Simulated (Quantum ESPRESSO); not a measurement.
**AgBr (Fm-3m): modes at Γ and the response to a field**

Aim: the zone-centre modes of AgBr (Fm-3m).

Main program and level: Quantum ESPRESSO 7.5; DFT LDA, scalar-relativistic, plane waves, JTH PAW pseudopotentials.

The database entry behind the starting cell differs from later determinations by our own check (about 0.6 % short of the room-temperature cell), so it need not match the best structure at ambient conditions.

### Step 1. Starting point

It takes space group Fm-3m (No. 225, cubic). The conventional cell has a = 5.740 Å, b = 5.740 Å, c = 5.740 Å, α = 90.00°, β = 90.00°, γ = 90.00°. Nearest to Ag lie 6 Br at 2.87 Å. Br has 6 Ag at 2.87 Å nearest. Farther neighbours and most contacts between anions are not listed.

Coordinates:

```cif
data_structure
_symmetry_space_group_name_H-M 'Fm-3m'
_symmetry_Int_Tables_number 225
_cell_length_a 5.7403
_cell_length_b 5.7403
_cell_length_c 5.7403
_cell_angle_alpha 90.000
_cell_angle_beta 90.000
_cell_angle_gamma 90.000
_cell_volume 189.15
loop_
_atom_site_label
_atom_site_type_symbol
_atom_site_symmetry_multiplicity
_atom_site_Wyckoff_symbol
_atom_site_fract_x
_atom_site_fract_y
_atom_site_fract_z
_atom_site_occupancy
Ag1 Ag 4 a 0.00000 0.00000 0.00000 1
Br1 Br 4 b 0.50000 0.00000 0.00000 1
```

### Step 2. A probe with smearing

Before anything dear is run, a loose run with smearing shows whether this is a metal and how far the cell is from rest.

Input file probe.in:

```
&CONTROL
  calculation = 'scf'
  prefix      = 'x'
  outdir      = './tmp'
  pseudo_dir  = './pseudo'
  tprnfor     = .true.
  tstress     = .true.
  verbosity   = 'high'
/
&SYSTEM
  ibrav       = 0
  nat         = 2
  ntyp        = 2
  ecutwfc     = 40.0
  ecutrho     = 200.0
  occupations = 'smearing'
  smearing    = 'gaussian'
  degauss     = 0.01
/
&ELECTRONS
  conv_thr         = 1.0d-07
  mixing_beta      = 0.7
  electron_maxstep = 100
/
ATOMIC_SPECIES
 Ag    107.8682  Ag.upf
 Br     79.9040  Br.upf
CELL_PARAMETERS angstrom
     0.000000000    2.870150000    2.870150000
     2.870150000    0.000000000    2.870150000
     2.870150000    2.870150000    0.000000000
ATOMIC_POSITIONS crystal
 Ag     0.000000000   0.000000000   0.000000000
 Br     0.500000000   0.500000000   0.500000000
K_POINTS automatic
 6 6 6 0 0 0
```

Command:

```console
$ OMP_NUM_THREADS=1 mpirun -n 4 pw.x -nk 4 -in probe.in > probe.out
```

The program printed:

```text
[banners, grids, parts of the stress and lines that vanish by symmetry left out]
Program PWSCF v.7.5
     file Ag.upf: wavefunction(s)  0S 5P 0P 4D 0D renormalized
     file Br.upf: wavefunction(s)  4S 0S 4P 0P renormalized
[...]
kinetic-energy cutoff     =      40.0000  Ry
     charge density cutoff     =     200.0000  Ry
     scf convergence threshold =      1.0E-07
[...]
Exchange-correlation= SLA PW NOGX NOGC
                           (   1   4   0   0   0   0   0)
[...]
48 Sym. Ops., with inversion, found
[...]
(     0          1          0      )
                  (     0          0          1      )
[...]
( -0.0000000  1.0000000  0.0000000 )
                  ( -0.0000000  0.0000000  1.0000000 )
[...]
(     1          0         -1      )
[...]
(  0.0000000 -1.0000000 -0.0000000 )
[...]
(    -1          1          0      )
                  (     0          1         -1      )
[...]
( -1.0000000  0.0000000 -0.0000000 )
                  ( -0.0000000  1.0000000 -0.0000000 )
[...]
number of k points=    16  Gaussian smearing, width (Ry)=  0.0100
[...]
End of self-consistent calculation
[...]
the Fermi energy is     6.6707 ev
!    total energy              =    -543.24215329 Ry
[...]
convergence has been achieved in   7 iterations
[...]
atom    1 type  1   force =     0.00000000    0.00000000    0.00000000
     atom    2 type  2   force =     0.00000000   -0.00000000    0.00000000
[...]
Total force =     0.000000     Total SCF correction =     0.000000
[...]
total   stress  (Ry/bohr**3)                   (kbar)     P=      -41.61
[...]
XML data file, charge density, pseudopotentials, collected wavefunctions

   JOB DONE.
```

Wall time 2.4 s (4 MPI ranks of Arm Neoverse V1, shared host); 9 s of CPU time.

This step gave:

```yaml
volume_per_atom: 23.64 Å³
pressure: -4.161 GPa
gap_on_the_k_mesh: 0.3711 eV
```

A gap of 0.37 eV opens on this mesh, so the crystal is taken as an insulator; the start stands at -4.2 GPa.

### Step 3. Relaxing the cell and atoms

The relaxation runs at a cutoff a fifth above that of the response, since stress converges more slowly with the basis than frequencies do. Forces and stress are brought to rest with tight thresholds.

Input file relax.in:

```
&CONTROL
  calculation   = 'vc-relax'
  prefix        = 'x'
  outdir        = './tmp'
  pseudo_dir    = './pseudo'
  tprnfor       = .true.
  tstress       = .true.
  forc_conv_thr = 2.0d-05
  etot_conv_thr = 1.0d-07
  nstep         = 40
/
&SYSTEM
  ibrav       = 0
  nat         = 2
  ntyp        = 2
  ecutwfc     = 48
  ecutrho     = 240.0
  occupations = 'fixed'
  nbnd        = 11
/
&ELECTRONS
  conv_thr         = 1.0d-11
  mixing_beta      = 0.7
  electron_maxstep = 100
/
&IONS
/
&CELL
  press_conv_thr = 0.2
/
ATOMIC_SPECIES
 Ag    107.8682  Ag.upf
 Br     79.9040  Br.upf
CELL_PARAMETERS angstrom
     0.000000000    2.870150000    2.870150000
     2.870150000    0.000000000    2.870150000
     2.870150000    2.870150000    0.000000000
ATOMIC_POSITIONS crystal
 Ag     0.000000000   0.000000000   0.000000000
 Br     0.500000000   0.500000000   0.500000000
K_POINTS automatic
 10 10 10 0 0 0
```

Command:

```console
$ OMP_NUM_THREADS=1 mpirun -n 4 pw.x -nk 4 -in relax.in > relax.out
```

The program printed:

```text
[banners, grids, parts of the stress and lines that vanish by symmetry left out]
[banner, memory and clock lines left out]
Program PWSCF v.7.5

[...]
kinetic-energy cutoff     =      48.0000  Ry
     charge density cutoff     =     240.0000  Ry
     scf convergence threshold =      1.0E-11
[...]
energy convergence thresh.=      1.0E-07
     force convergence thresh. =      2.0E-05
     press convergence thresh. =      2.0E-01
     Exchange-correlation= SLA PW NOGX NOGC
                           (   1   4   0   0   0   0   0)
[...]
48 Sym. Ops., with inversion, found
[...]
number of k points=    47
[...]
End of self-consistent calculation
[...]
highest occupied, lowest unoccupied level (ev):     6.4365    6.8083
!    total energy              =    -543.24259951 Ry
[...]
convergence has been achieved in  11 iterations
[...]
atom    1 type  1   force =     0.00000000    0.00000000   -0.00000000
     atom    2 type  2   force =     0.00000000    0.00000000    0.00000000
     Total force =     0.000000     Total SCF correction =     0.000000
[...]
total   stress  (Ry/bohr**3)                   (kbar)     P=      -42.51
[...]
number of bfgs steps    =   0
[...]
CELL_PARAMETERS (angstrom)
[...]
ATOMIC_POSITIONS (crystal)
Ag               0.0000000000       -0.0000000000        0.0000000000
Br               0.5000000000        0.5000000000        0.5000000000
[...]
New effective cutoffs (rho, wfc):  243.39   48.69
[...]
End of self-consistent calculation
[...]
highest occupied, lowest unoccupied level (ev):     6.7772    7.1464
!    total energy              =    -543.24437107 Ry
[...]
convergence has been achieved in  12 iterations
[...]
atom    1 type  1   force =    -0.00000000    0.00000000   -0.00000000
     atom    2 type  2   force =     0.00000000   -0.00000000    0.00000000
     Total force =     0.000000     Total SCF correction =     0.000000
[...]
total   stress  (Ry/bohr**3)                   (kbar)     P=      -33.17
[...]
number of bfgs steps    =   1
[...]
CELL_PARAMETERS (angstrom)
[...]
ATOMIC_POSITIONS (crystal)
Ag               0.0000000000       -0.0000000000        0.0000000000
Br               0.5000000000        0.5000000000        0.5000000000
[...]
New effective cutoffs (rho, wfc):  248.79   49.77
[...]
End of self-consistent calculation
[...]
highest occupied, lowest unoccupied level (ev):     7.3086    7.6785
!    total energy              =    -543.24610295 Ry
[...]
convergence has been achieved in  15 iterations
[...]
atom    1 type  1   force =     0.00000000   -0.00000000    0.00000000
     atom    2 type  2   force =    -0.00000000    0.00000000   -0.00000000
     Total force =     0.000000     Total SCF correction =     0.000000
[...]
total   stress  (Ry/bohr**3)                   (kbar)     P=      -16.61
[...]
number of bfgs steps    =   2
[...]
CELL_PARAMETERS (angstrom)
[...]
ATOMIC_POSITIONS (crystal)
[...]
New effective cutoffs (rho, wfc):  254.14   50.84
[...]
End of self-consistent calculation
[...]
highest occupied, lowest unoccupied level (ev):     7.8428    8.2189
!    total energy              =    -543.24657564 Ry
[...]
convergence has been achieved in  14 iterations
[...]
atom    1 type  1   force =     0.00000000    0.00000000    0.00000000
     atom    2 type  2   force =    -0.00000000   -0.00000000    0.00000000
     Total force =     0.000000     Total SCF correction =     0.000000
[...]
total   stress  (Ry/bohr**3)                   (kbar)     P=        2.61
[...]
number of bfgs steps    =   3
[...]
CELL_PARAMETERS (angstrom)
[...]
ATOMIC_POSITIONS (crystal)
[...]
New effective cutoffs (rho, wfc):  253.42   50.70
[...]
End of self-consistent calculation
[...]
highest occupied, lowest unoccupied level (ev):     7.7701    8.1450
!    total energy              =    -543.24658608 Ry
[...]
convergence has been achieved in  12 iterations
[...]
atom    1 type  1   force =    -0.00000000   -0.00000000    0.00000000
     atom    2 type  2   force =     0.00000000    0.00000000   -0.00000000
     Total force =     0.000000     Total SCF correction =     0.000000
[...]
total   stress  (Ry/bohr**3)                   (kbar)     P=       -0.16
[...]
number of bfgs steps    =   4
[...]
CELL_PARAMETERS (angstrom)
[...]
ATOMIC_POSITIONS (crystal)
[...]
New effective cutoffs (rho, wfc):  253.46   50.71
[...]
End of self-consistent calculation
[...]
highest occupied, lowest unoccupied level (ev):     7.7743    8.1492
!    total energy              =    -543.24658612 Ry
[...]
convergence has been achieved in  12 iterations
[...]
atom    1 type  1   force =     0.00000000   -0.00000000   -0.00000000
     atom    2 type  2   force =     0.00000000    0.00000000   -0.00000000
     Total force =     0.000000     Total SCF correction =     0.000000
[...]
total   stress  (Ry/bohr**3)                   (kbar)     P=       -0.00
[...]
bfgs converged in   6 scf cycles and   5 bfgs steps
[...]
End of BFGS Geometry Optimization
     Final enthalpy           =    -543.2465861176 Ry
     File ./tmp/x.bfgs deleted, as requested
[...]
CELL_PARAMETERS (angstrom)
[...]
ATOMIC_POSITIONS (crystal)
Ag               0.0000000000       -0.0000000000        0.0000000000
Br               0.5000000000        0.5000000000        0.5000000000
[...]
Final scf calculation at the relaxed structure.
[...]
kinetic-energy cutoff     =      48.0000  Ry
     charge density cutoff     =     240.0000  Ry
     scf convergence threshold =      1.0E-13
[...]
press convergence thresh. =      2.0E-01
     Exchange-correlation= SLA PW NOGX NOGC
                           (   1   4   0   0   0   0   0)
[...]
48 Sym. Ops., with inversion, found
[...]
number of k points=    47
[...]
c_bands:  1 eigenvalues not converged
[...]
End of self-consistent calculation
[...]
highest occupied, lowest unoccupied level (ev):     7.7742    8.1492
!    total energy              =    -543.24650095 Ry
[...]
convergence has been achieved in  13 iterations
[...]
atom    1 type  1   force =     0.00000000    0.00000000    0.00000000
     atom    2 type  2   force =    -0.00000000    0.00000000    0.00000000
     Total force =     0.000000     Total SCF correction =     0.000000
[...]
total   stress  (Ry/bohr**3)                   (kbar)     P=       -0.28
[...]
XML data file, charge density, pseudopotentials, collected wavefunctions
```

It took 48 s on 4 MPI ranks; 3.2 min of CPU time.

The steps of the relaxation:

| step | energy less that of the first step (eV) | largest force (eV/Å) | pressure (GPa) | volume (Å³) |
| --- | --- | --- | --- | --- |
| 1 | 0.0000 | 0.0000 | -4.25 | 47.29 |
| 2 | -0.0241 | 0.0000 | -3.32 | 46.27 |
| 3 | -0.0477 | 0.0000 | -1.66 | 44.77 |
| 4 | -0.0541 | 0.0000 | 0.26 | 43.36 |
| 5 | -0.0542 | 0.0000 | -0.02 | 43.55 |
| 6 | -0.0542 | 0.0000 | 0.00 | 43.54 |
| 7 | -0.0531 | 0.0000 | -0.03 | 43.54 |

| conventional cell, symmetrised | before | after | change |
| --- | --- | --- | --- |
| a (Å) | 5.740 | 5.584 | -2.7 % |
| b (Å) | 5.740 | 5.584 | -2.7 % |
| c (Å) | 5.740 | 5.584 | -2.7 % |
| volume (Å³/atom) | 23.64 | 21.77 | -7.9 % |

Final coordinates:

```
Ag Br
1.0
     0.00000    2.79223    2.79223
     2.79223    0.00000    2.79223
     2.79223    2.79223    0.00000
Ag Br
1 1
Direct
  0.00000 0.00000 0.00000
  0.50000 0.50000 0.50000
```

The last row of the table of steps is pw.x's closing run on a basis chosen anew for the final cell, so its energy can jump.

Numbers from this step:

| Item | Value |
| --- | --- |
| volume per atom | 21.77 Å³ |
| pressure | -0.02800 GPa |
| gap on the k-mesh | 0.375 eV |

The volume changes by -7.9 % from the cell with which this run began.

### Step 4. Ground state

The response is built on this ground state, so it is converged far tighter than an energy would need. With a gap, occupations are fixed, which also allows the response to an electric field.

Input file scf.in:

```
&CONTROL
  calculation = 'scf'
  prefix      = 'x'
  outdir      = './tmp'
  pseudo_dir  = './pseudo'
  tprnfor     = .true.
  tstress     = .true.
/
&SYSTEM
  ibrav       = 0
  nat         = 2
  ntyp        = 2
  ecutwfc     = 40.0
  ecutrho     = 200.0
  occupations = 'fixed'
  nbnd        = 11
/
&ELECTRONS
  conv_thr         = 1.0d-12
  mixing_beta      = 0.7
  electron_maxstep = 100
/
ATOMIC_SPECIES
 Ag    107.8682  Ag.upf
 Br     79.9040  Br.upf
CELL_PARAMETERS angstrom
     0.000000000    2.792227885    2.792227885
     2.792227885    0.000000000    2.792227885
     2.792227885    2.792227885    0.000000000
ATOMIC_POSITIONS crystal
 Ag     0.000000000   0.000000000   0.000000000
 Br     0.500000000   0.500000000   0.500000000
K_POINTS automatic
 10 10 10 0 0 0
```

Command:

```console
$ OMP_NUM_THREADS=1 mpirun -n 4 pw.x -nk 4 -in scf.in > scf.out
```

The program printed:

```text
[banners, grids, parts of the stress and lines that vanish by symmetry left out]
[banner, memory and clock lines left out]
Program PWSCF v.7.5

[...]
kinetic-energy cutoff     =      40.0000  Ry
     charge density cutoff     =     200.0000  Ry
     scf convergence threshold =      1.0E-12
[...]
Exchange-correlation= SLA PW NOGX NOGC
                           (   1   4   0   0   0   0   0)
[...]
48 Sym. Ops., with inversion, found
[...]
number of k points=    47
[...]
End of self-consistent calculation
[...]
highest occupied, lowest unoccupied level (ev):     7.7742    8.1492
!    total energy              =    -543.24618564 Ry
[...]
convergence has been achieved in  10 iterations
[...]
atom    1 type  1   force =     0.00000000   -0.00000000    0.00000000
     atom    2 type  2   force =    -0.00000000    0.00000000   -0.00000000
     Total force =     0.000000     Total SCF correction =     0.000000
[...]
total   stress  (Ry/bohr**3)                   (kbar)     P=        0.20
[...]
XML data file, charge density, pseudopotentials, collected wavefunctions
```

Elapsed: 4.2 s, on 4 MPI ranks.

This step gave:

| Property | Result |
| --- | --- |
| pressure | 0.02 GPa |

The cell stands at 0.02 GPa, close enough for phonons.

(Continued in part 2 of 2.)

[Host names and launcher messages were left out of these logs when they were recorded.]

[Logs are printed without paths, hosts, clocks, repeated set-up lines and the standing remarks that a program may print on its own settings, such as how far it seeks lower states.]

[Hosts, paths, dates, database ids (printed as entryN), source tags and the programs' standing remarks are cut or masked in the printed files.]
